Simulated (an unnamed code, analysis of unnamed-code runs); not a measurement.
# Li_i (4-fold void) in Li2ZnCl4 (Fd-3m), charge −1, part 2 of 2

One charge state (−1) of a self-interstitial in Li2ZnCl4 (Fd-3m), run in a cell of 56 host atoms with 1 Li put in.

unnamed code; plane-wave PAW DFT, PBEsol; relaxation and single points of a defect supercell at fixed charge in a uniform background.

So far: Starting point; Geometry, PBEsol.

## 3. Levels and charges at this geometry

Level of this step: plane-wave PAW DFT, PBEsol; single point of a charged defect supercell on the structure relaxed with PBEsol; PAW set soft_1 (unnamed code).

This run also reports how far each state near the gap is spread, and the spin density at the nuclei.

qm1_M2.point/input.yaml

```yaml
crystal:
  checkpoint: "../qm1_M2.relax_smeared.run"
  host: checkpoint
total_charge: -1
basis:
  ecutwfc: 420
  xc_grid: 2
hamiltonian:
  xc: pbesol
  pseudopotentials: { kind: paw, paw: { folder: soft_1 }, xc_functional: pbe }
kpoints:
  mp_grid: { grid: [1, 1, 1] }
magnetization:
  spin_polarized: true
  initial_magnetization: 2
  spin_locking: { lock_magnetization: hard }
scf:
  occupations: { method: fermi_dirac, width: 0.01 }
  max_iter: 60
output:
  forces: true
  eigenvalues: true
  charged_corrections:
    epsilon: 3.24
    static_epsilon: 8.04
    defect_position: [0.125, 0.408707, 0.341293]
  eigenstates: { localisation: true }
  populations: true
  efg: {}
  band_densities: [{ bands: [v1, v1] }, { bands: [c1, c1] }]
  write_density: true
  write_potential: true
  volumetric_format: npy
checkpoint:
  read: "../qm1_M2.relax_smeared.run"
  write: "../qm1_M2.point.run"
  compress: false
  write_wavefunctions: false
  write_every: 100000
```

Started as:

```sh
$ dft run input.yaml --threads 4 --pin off --max-ram 7536MiB --backend cpu --events-out ev --progress --plain --runs-dir out
```

Numbers of over 12 decimals in the logs are rounded to 6 here.

The program printed:

```text
[...]
crystal.checkpoint: the structure is that of <dir>, a `relax` run, at its step 8: its result, under pbesol at a charge of -1 e; 57 atoms read, 0 with a starting moment; crystal.structure_sha256 for this input is
[...]
Crystal: 57 atoms, lattice volume = 1071.315 Å³
Basis set: ecut = 420 eV, 20863 PW (Γ), exchange–correlation on 144×144×144 points (8 copies of the dense FFT grid, shifted against one another)
Bands: 244, of which v1, the nominal top of the filled ones, is band 186 counted from 1 (185 counted from 0)
Symmetry: 1 space group operations
[...]
k-points: 1
[...]
Starting moments: Σ|m| = 2 μB on 57 of 57 sites; this step starts from the density that it was given
[...]
SCF iter   1: F=—  HF=-63722.731124 eV  |F-HF|=—  |Δ(HF+E_count)|=         —  Δρ=2.64e-7 (↑2.44e-7 ↓2.64e-7)  dr2=2.87e-9  dr2_m=2.32e-11  M=2.000 μB ∫|m|=2.132 μB  β_m=0.30  ethr=2.51e-12  ⟨swp⟩=4.0  Hψ=1191  notcnv=0
[...]
SCF iter   2: F=-63722.731124 eV  HF=-63722.731124 eV  |F-HF|=6.77e-10  |Δ(HF+E_count)|=  4.29e-10  Δρ=1.81e-7 (↑1.69e-7 ↓1.81e-7)  dr2=1.45e-9  dr2_m=1.33e-11  M=2.000 μB ∫|m|=2.132 μB  ethr=1.00e-12  ⟨swp⟩=6.0  Hψ=2116  notcnv=0
SCF 1 converged in 2 iterations: F = -63722.731124 eV  dr2 = 1.45e-9
[...]
SCF converged after 2 iterations
Magnetization: 2.0000 μB (187.0000 up, 185.0000 down)
Absolute magnetization: 2.1570 μB (∫|ρ↑−ρ↓|, with the PAW one-centre terms)
[...]
Per-site moments (μB) at R_I (Å): [(0.00708494, 1.028205), (0.00386755, 1.007710), (0.00708376, 1.028191), [... 54 left out ...]
Free energy (F): -63722.731124 eV
[...]
Internal energy: -63722.731124 eV  (E = F + TS)
E sigma→0 (E₀):  -63722.731124 eV
Fermi energy:    6.218963 (↑ 6.817491, ↓ 4.245357) eV
[...]
--- Forces (eV/Å), atoms counted from 1 ---
  atom   1  Li    -0.00092083    -0.00005476    -0.00087266
  atom   2  Li     0.00113212     0.00088840    -0.00110976
  [... 7 atoms left out ...]
  atom  10  Li     0.00004799    -0.00108057     0.00106850
  [... 7 atoms left out ...]
  atom  18  Zn    -0.00332637     0.00339338     0.00287892
  [... 2 atoms left out ...]
  atom  21  Zn     0.00301380    -0.00283366    -0.00306065
  [... 9 atoms left out ...]
  atom  31  Cl     0.00053243     0.00033866     0.00039342
  [... 1 atom left out ...]
  atom  33  Cl    -0.00041787    -0.00019364    -0.00055669
  [... 7 atoms left out ...]
  atom  41  Cl    -0.00037114     0.00031178    -0.00029475
  [... 4 atoms left out ...]
  atom  46  Cl    -0.00035764    -0.00055650     0.00034085
  [... 2 atoms left out ...]
  atom  49  Cl     0.00040591    -0.00023412     0.00042973
  [... 3 atoms left out ...]
  atom  53  Cl     0.00028521     0.00045341    -0.00047268
  [... 3 atoms left out ...]
  atom  57  Li    -0.00004422    -0.00026878     0.00033289
  max |Σ_I F_I| component: 5.01e-7 eV/Å
--- PAW observables at the nuclei: V_zz in 10²¹ V/m², potentials from the cell's mean, atoms counted from 1 ---
  [... 18 lines on atoms farther from the defect left out ...]
  atom  10  Li V_zz =    +0.019433   η = 0.7325   by run symmetry: allowed
            electrostatic potential = -165.850946 V   contact ρ = 92.888277 e/Å³   contact ρ_s (e/Å³): all electrons +0.033171, valence +0.032605
  [... 14 lines on atoms farther from the defect left out ...]
  atom  18  Zn V_zz =    -4.443520   η = 0.0026   by run symmetry: allowed
[...]
atom  21  Zn V_zz =    -4.447058   η = 0.0021   by run symmetry: allowed
[...]
atom  31  Cl V_zz =    +9.705666   η = 0.3288   by run symmetry: allowed
[...]
atom  33  Cl V_zz =    +9.700355   η = 0.3289   by run symmetry: allowed
[...]
atom  41  Cl V_zz =    +9.710712   η = 0.3282   by run symmetry: allowed
[...]
atom  46  Cl V_zz =    +9.702104   η = 0.3292   by run symmetry: allowed
[...]
atom  49  Cl V_zz =    +9.696840   η = 0.3294   by run symmetry: allowed
[...]
atom  53  Cl V_zz =    +9.703879   η = 0.3285   by run symmetry: allowed
[...]
atom  57  Li V_zz =    +0.068979   η = 0.0003   by run symmetry: allowed
[...]
--- Charged-cell corrections in eV (Makov–Payne, q = -1.000 e, ε = 3.240 of the electrons, 8.040 with the ions) ---
[...]
E_corr1          = +0.616182  (monopole, q²α_M/2εL)
  F Makov-Payne    = n/a  (the rows are of the electrons' constant alone; dft place-levels tells what screens the charge)
[...]
--- Band table (eV) ---
[...]
--- Löwdin populations: 57 sites ---
  site symbol       q [e]    m [muB]
     0     Li      2.3604     0.0124
     1     Li      2.3605     0.0086
  [... 7 atoms left out ...]
     9     Li      2.3603     0.0124
  [... 7 atoms left out ...]
    17     Zn     10.9006     0.2969
  [... 2 atoms left out ...]
    20     Zn     10.9011     0.2975
  [... 9 atoms left out ...]
    30     Cl      7.5985     0.0286
  [... 1 atom left out ...]
    32     Cl      7.5985     0.0287
  [... 7 atoms left out ...]
    40     Cl      7.5984     0.0286
  [... 4 atoms left out ...]
    45     Cl      7.5985     0.0286
  [... 2 atoms left out ...]
    48     Cl      7.5985     0.0287
  [... 3 atoms left out ...]
    52     Cl      7.5985     0.0287
  [... 3 atoms left out ...]
    56     Li      2.3710     0.0114
  spilling = 0.007213 (of n_electrons = 372.000000)
--- Band densities, each state counted as filled ---
  window                                       electrons  max residual (eV)  cut levels
  bands: [v1, v1]                    1.000000 + 1.000000             4.3e-6           0
  bands: [c1, c1]                    1.000000 + 1.000000             4.3e-6           0
```

Run time: 15 s. Hardware: 4 threads of Arm Neoverse V2, shared host; peak memory 1.6 GiB; 56 s of CPU time.

From eigenstates.tsv, first k-point; energies on the run's zero. The participation number counts the atoms that a state is spread over, of 57; bands count from 0.

| spin | band | energy (eV) | occupation | participation | largest share on | share |
| --- | --- | --- | --- | --- | --- | --- |
| down | 179 | 1.998 | 1.00 | 23.1 | Cl29 | 0.06 |
| down | 180 | 2.050 | 1.00 | 11.5 | Cl32 | 0.17 |
| down | 181 | 2.050 | 1.00 | 11.5 | Cl48 | 0.14 |
| down | 182 | 2.207 | 1.00 | 37.7 | Cl26 | 0.04 |
| down | 183 | 2.207 | 1.00 | 37.7 | Cl28 | 0.04 |
| down | 184 | 2.239 | 1.00 | 34.6 | Cl32 | 0.05 |
| down | 185 | 6.251 | 0.00 | 28.4 | Zn21 | 0.10 |
| down | 186 | 6.400 | 0.00 | 26.0 | Zn18 | 0.10 |
| down | 187 | 7.619 | 0.00 | 21.3 | Zn21 | 0.12 |
| down | 188 | 7.711 | 0.00 | 19.4 | Zn18 | 0.13 |
| down | 189 | 8.134 | 0.00 | 16.9 | Zn17 | 0.12 |
| up | 181 | 2.040 | 1.00 | 11.5 | Cl44 | 0.14 |
| up | 182 | 2.193 | 1.00 | 37.7 | Cl26 | 0.04 |
| up | 183 | 2.193 | 1.00 | 37.7 | Cl28 | 0.04 |
| up | 184 | 2.225 | 1.00 | 34.4 | Cl32 | 0.05 |
| up | 185 | 6.055 | 1.00 | 26.0 | Zn21 | 0.11 |
| up | 186 | 6.187 | 1.00 | 23.7 | Zn18 | 0.11 |
| up | 187 | 7.448 | 0.00 | 24.1 | Zn21 | 0.11 |
| up | 188 | 7.536 | 0.00 | 21.9 | Zn18 | 0.12 |
| up | 189 | 8.046 | 0.00 | 17.2 | Zn17 | 0.12 |
| up | 190 | 8.046 | 0.00 | 17.2 | Zn19 | 0.14 |
| up | 191 | 8.070 | 0.00 | 16.5 | Zn23 | 0.11 |

Under PBEsol at the zone centre alone, the highest filled state is spin up, spread over 24 of 57 atoms, and the lowest empty one, 0.06 eV above it, is spin down, spread over 28 of 57 atoms.

Löwdin populations of the atoms near the centre, and their excess over far atoms of the same element, which can also hold differences between inequivalent host sites (the log counts sites from 0):

| atom | distance from the centre (Å) | electrons | excess |
| --- | --- | --- | --- |
| Li57 | 0.48 | 2.371 | 0.011 |
| Cl49 | 2.24 | 7.599 | -0.005 |
| Cl46 | 2.24 | 7.598 | -0.005 |
| Cl31 | 2.60 | 7.598 | -0.005 |
| Cl33 | 2.62 | 7.599 | -0.005 |
| Zn18 | 2.64 | 10.901 | 0.207 |
| Zn21 | 2.64 | 10.901 | 0.208 |
| Cl53 | 2.93 | 7.598 | -0.005 |

The largest moments in the atoms' spheres: Zn21 0.10, Zn18 0.10, Zn20 0.04, Zn17 0.04, Zn19 0.04, Zn24 0.04 μB.

Contact couplings A = (2/3) μ0 ge μB gN μN ρs / (2S h), for each element's most abundant magnetic isotope:

| atom | isotope | distance from the centre (Å) | contact spin density (e/Å³) | A (MHz) |
| --- | --- | --- | --- | --- |
| Zn21 | 67Zn | 2.64 | 20.9 | 434.7 |
| Zn18 | 67Zn | 2.64 | 20.9 | 434.0 |
| Zn20 | 67Zn | 5.25 | 6.79 | 141.0 |
| Zn17 | 67Zn | 5.56 | 6.79 | 141.0 |
| Zn19 | 67Zn | 5.88 | 6.79 | 141.0 |
| Zn22 | 67Zn | 5.57 | 6.78 | 140.8 |
| Zn24 | 67Zn | 5.24 | 6.78 | 140.8 |
| Zn23 | 67Zn | 5.87 | 6.78 | 140.7 |
| Cl25 | 35Cl | 4.87 | 1.72 | 55.8 |
| Cl40 | 35Cl | 4.86 | 1.72 | 55.8 |

Spin density in the ac plane at fractional y = 0.409, through the centre, with atoms of Li and Cl within 0.45 Å of it.

Ten even steps from '0' (-0.18 × 1e-2 e/Å³) to '9' (2.46 × 1e-2 e/Å³), each cell a mean:
```
22211000000012333210000000112
11110000011001222110000010011
11110000023210111100000121000
00000000012320000000000022100
00000010000110000000110001100
00000011100000000000111000000
00110011110000000000011110000
01452001110000000121001111111
11697100000001000022100111222
20268300000111110001100112344
52013100001122221000000012467
85200000001233222100000001368
76421000001243322110000010125
44321000000243221110000145201
12210000131111111100000179730
00000000146410000000000025730
00000110013310000000110000110
00000011100000000000111100000
00011001110000000000011110000
00035300111100001221000100001
11015510011111101232100000111
33411310001112210022100001112
34310000001123321001000001122
33210000000123432100000001122
```
Columns run along a (10.2 Å), rows up along c (10.2 Å). Atoms in or near the plane, at fractional coordinates: Li at (0.38, 0.63), Li at (0.87, 0.12), Li at (0.13, 0.87), Li at (0.63, 0.37), Cl at (0.37, 0.87), Cl at (0.88, 0.37), Cl at (0.38, 0.38), Cl at (0.88, 0.88), Cl at (0.13, 0.63), Cl at (0.63, 0.13), Cl at (0.12, 0.12), Cl at (0.62, 0.62), Li at (0.13, 0.37).

Electrostatic potential energy in the ac plane at fractional y = 0.409, through the centre, with atoms of Li and Cl within 0.45 Å of it. With pseudopotentials it is smooth inside the atoms' cores, unlike the true potential.

Ten even steps from '_' (-35 eV) to '@' (9 eV), each cell a mean:
```
@@@@@@%%%%@@@@@@@@@@%%%%%%%%####%%@@@@@@@@@@@@@@%%####%%@@
@@@@##****%%@@@@@@**----++%%%%%%@@@@@@@@@@@@@@%%--....++%%
@@%%**::--**%%@@%%::____::##@@@@@@@@@@@@@@@@@@**______::##
@@%%**====##%%@@%%--____--%%@@@@@@@@@@@@@@@@@@##::____--%%
@@@@%%%%%%%%@@@@@@##++++##@@@@@@@@@@@@@@@@@@@@@@##++++%%@@
@@@@@@@@@@@@@@@@@@@@@@@@@@@@@@@@@@@@@@@@@@@@@@@@@@@@@@@@@@
@@@@@@%%%%@@@@@@@@@@%%%%@@@@@@@@@@%%%%@@@@@@@@@@@@@@@@@@@@
@@%%**::::++%%@@@@%%****##%%@@@@##--::==%%@@@@@@@@@@@@@@@@
@@##::____::##@@@@##--::++%%@@%%--______++@@@@@@@@@@@@@@@@
@@%%--____--%%@@@@##====**%%@@%%--____..**@@@@@@@@@@@@@@@@
%%%%##++++##@@@@@@@@%%%%%%@@@@@@##==--++%%@@@@@@@@@@@@@@%%
%%@@@@@@@@@@@@@@@@@@@@@@@@@@@@@@@@%%%%@@@@@@@@@@@@@@@@@@%%
@@%%%%%%%%@@@@@@@@@@####%%@@@@@@@@@@%%@@@@@@@@@@@@%%%%%%%%
@@%%##****%%@@@@%%++....--##@@@@%%##**##%%@@@@%%++--==##%%
@@%%++::::**%%@@%%::______**@@@@##==::==%%@@@@**..____==%%
@@%%**====##%%@@%%==____::##@@@@%%++--++%%@@@@**..____==%%
@@@@%%####%%@@@@@@%%**++##@@@@@@@@%%##%%@@@@@@%%**==++%%@@
@@@@@@@@@@@@@@@@@@@@@@@@@@@@@@@@@@@@@@@@@@@@@@@@@@@@@@@@@@
@@@@%%%%%%@@@@@@@@@@@@@@@@@@@@@@@@%%##%%@@@@@@@@@@%%@@@@@@
@@%%==..::**@@@@@@@@@@@@@@@@@@@@##--..--##@@@@%%##**##%%@@
@@**..____::%%@@@@@@@@@@@@@@@@%%++______++%%@@%%==::==##@@
@@**..____--%%@@@@@@@@@@@@@@@@%%**::__::**@@@@%%++--++##@@
@@%%**==++%%@@@@@@@@@@@@@@%%%%%%%%##**##@@@@@@@@%%##%%%%@@
@@@@@@@@@@@@@@@@@@@@@@@@%%##****%%%%@@@@@@@@@@@@@@@@@@@@@@
```
Columns run along a (10.2 Å; values clipped at the 3rd and 97th percentile), rows up along c (10.2 Å). Atoms in or near the plane, at fractional coordinates: Li at (0.38, 0.63), Li at (0.87, 0.12), Li at (0.13, 0.87), Li at (0.63, 0.37), Cl at (0.37, 0.87), Cl at (0.88, 0.37), Cl at (0.38, 0.38), Cl at (0.88, 0.88), Cl at (0.13, 0.63), Cl at (0.63, 0.13), Cl at (0.12, 0.12), Cl at (0.62, 0.62), Li at (0.13, 0.37).

Valence density in the ac plane at fractional y = 0.409, through the centre, with atoms of Li and Cl within 0.45 Å of it. It is the smooth field of the valence electrons, not physical close to the nuclei.

Values in e/Å³, 13 rows by 16 columns, each cell a mean:
```
0.1 0.1 0.1 0.1 0.2 0.6 0.7 0.4 0.2 0.1 0.0 0.0 0.2 0.7 1.0 0.4
0.1 0.8 1.6 0.1 0.5 1.5 1.6 0.6 0.1 0.0 0.0 0.0 0.3 1.4 1.5 0.9
0.1 0.1 0.1 0.1 0.2 0.8 0.8 0.3 0.0 0.0 0.0 0.0 0.2 0.6 0.8 0.3
0.1 0.4 0.5 0.2 0.1 0.1 0.1 0.1 0.1 0.4 0.4 0.2 0.1 0.1 0.1 0.0
0.3 1.3 1.6 0.8 0.1 0.6 1.5 0.1 0.5 1.4 1.5 0.6 0.1 0.0 0.0 0.1
0.3 0.9 1.1 0.5 0.1 0.1 0.3 0.1 0.3 1.1 1.3 0.5 0.1 0.0 0.1 0.1
0.2 0.2 0.2 0.1 0.1 0.3 0.3 0.1 0.1 0.2 0.2 0.1 0.1 0.2 0.3 0.2
0.1 0.5 0.9 0.1 0.4 1.3 1.4 0.7 0.1 0.4 0.9 0.1 0.3 1.2 1.3 0.6
0.1 0.4 0.9 0.1 0.3 1.2 1.4 0.6 0.1 0.4 0.9 0.1 0.3 1.3 1.4 0.6
0.1 0.1 0.2 0.1 0.1 0.2 0.2 0.1 0.1 0.1 0.2 0.1 0.1 0.3 0.3 0.1
0.3 1.1 1.2 0.4 0.1 0.0 0.0 0.0 0.2 1.0 1.2 0.5 0.1 0.2 0.3 0.1
0.5 1.4 1.5 0.6 0.1 0.0 0.0 0.1 0.4 1.3 1.5 0.7 0.1 0.8 1.4 0.1
0.1 0.5 0.5 0.2 0.0 0.1 0.1 0.2 0.4 0.4 0.4 0.2 0.1 0.1 0.1 0.1
```
Columns run along a (10.2 Å), rows up along c (10.2 Å). Atoms in or near the plane, at fractional coordinates: Li at (0.38, 0.63), Li at (0.87, 0.12), Li at (0.13, 0.87), Li at (0.63, 0.37), Cl at (0.37, 0.87), Cl at (0.88, 0.37), Cl at (0.38, 0.38), Cl at (0.88, 0.88), Cl at (0.13, 0.63), Cl at (0.63, 0.13), Cl at (0.12, 0.12), Cl at (0.62, 0.62), Li at (0.13, 0.37).

## 4. Outcome

| Quantity | Value |
| --- | --- |
| charge | −1 |
| total moment | 2.00 μB, locked in the input |
| energy over the lowest state of this charge, uncorrected | 0.40 eV |
| energy gained in the first finished relaxation of this state as set up | 1.10 eV, from the start as set up |
| largest displacement from the places given at the start | 0.48 Å |
| neighbours of Li57 | Cl 2.56, Cl 2.56, Cl 2.56, Cl 2.56, Cl 2.56, Cl 2.57, Zn 2.59, Zn 2.59 Å |
| highest filled state at the first k-point | spin up, spread over 24 of 57 atoms |
| lowest empty state at the first k-point | 0.06 eV above it, spin down, spread over 28 of 57 atoms |

At charge −1 the cell relaxes by 1.10 eV from its start (a figure that depends in part on that start) in its first finished relaxation; after the last one (PBEsol) atoms stand up to 0.48 Å from the places given at the start; at the first k-point the highest filled state is spread over 24 of 57 atoms and the lowest empty one lies 0.06 eV above it. Another run of this charge, with another spin or start, lies 0.40 eV lower under PBEsol at the zone centre alone, so this is not the ground state. The energy fell by 1.098 eV from the randomly displaced start; against the sites as typed, Li57 ends farthest off, by 0.48 Å, once the mean shift is taken out. Under PBEsol the spin or a carrier reads as spread out; as far as it is, those hyperfine couplings shrink as the cell grows and aren't those of a centre alone. What this leaves open: sampling at the zone centre alone can move energies of charged and open-shell states by tenths of an eV or more in cells of this size; PBEsol makes the gap too small and tends to spread out bound carriers.

[Logs are printed without paths, hosts, clocks, repeated set-up lines and the standing remarks that a program may print on its own settings, such as how far it seeks lower states.]

[Hosts, paths, dates, database ids (printed as entryN), source tags and the programs' standing remarks are cut or masked in the printed files.]

[A defect's name tells the site on which it was built; relaxed atoms can leave that site.]

[For some hosts the program warned that the k-mesh of the response run may be too coarse for force constants and the static dielectric constant; such warnings are not shown here.]
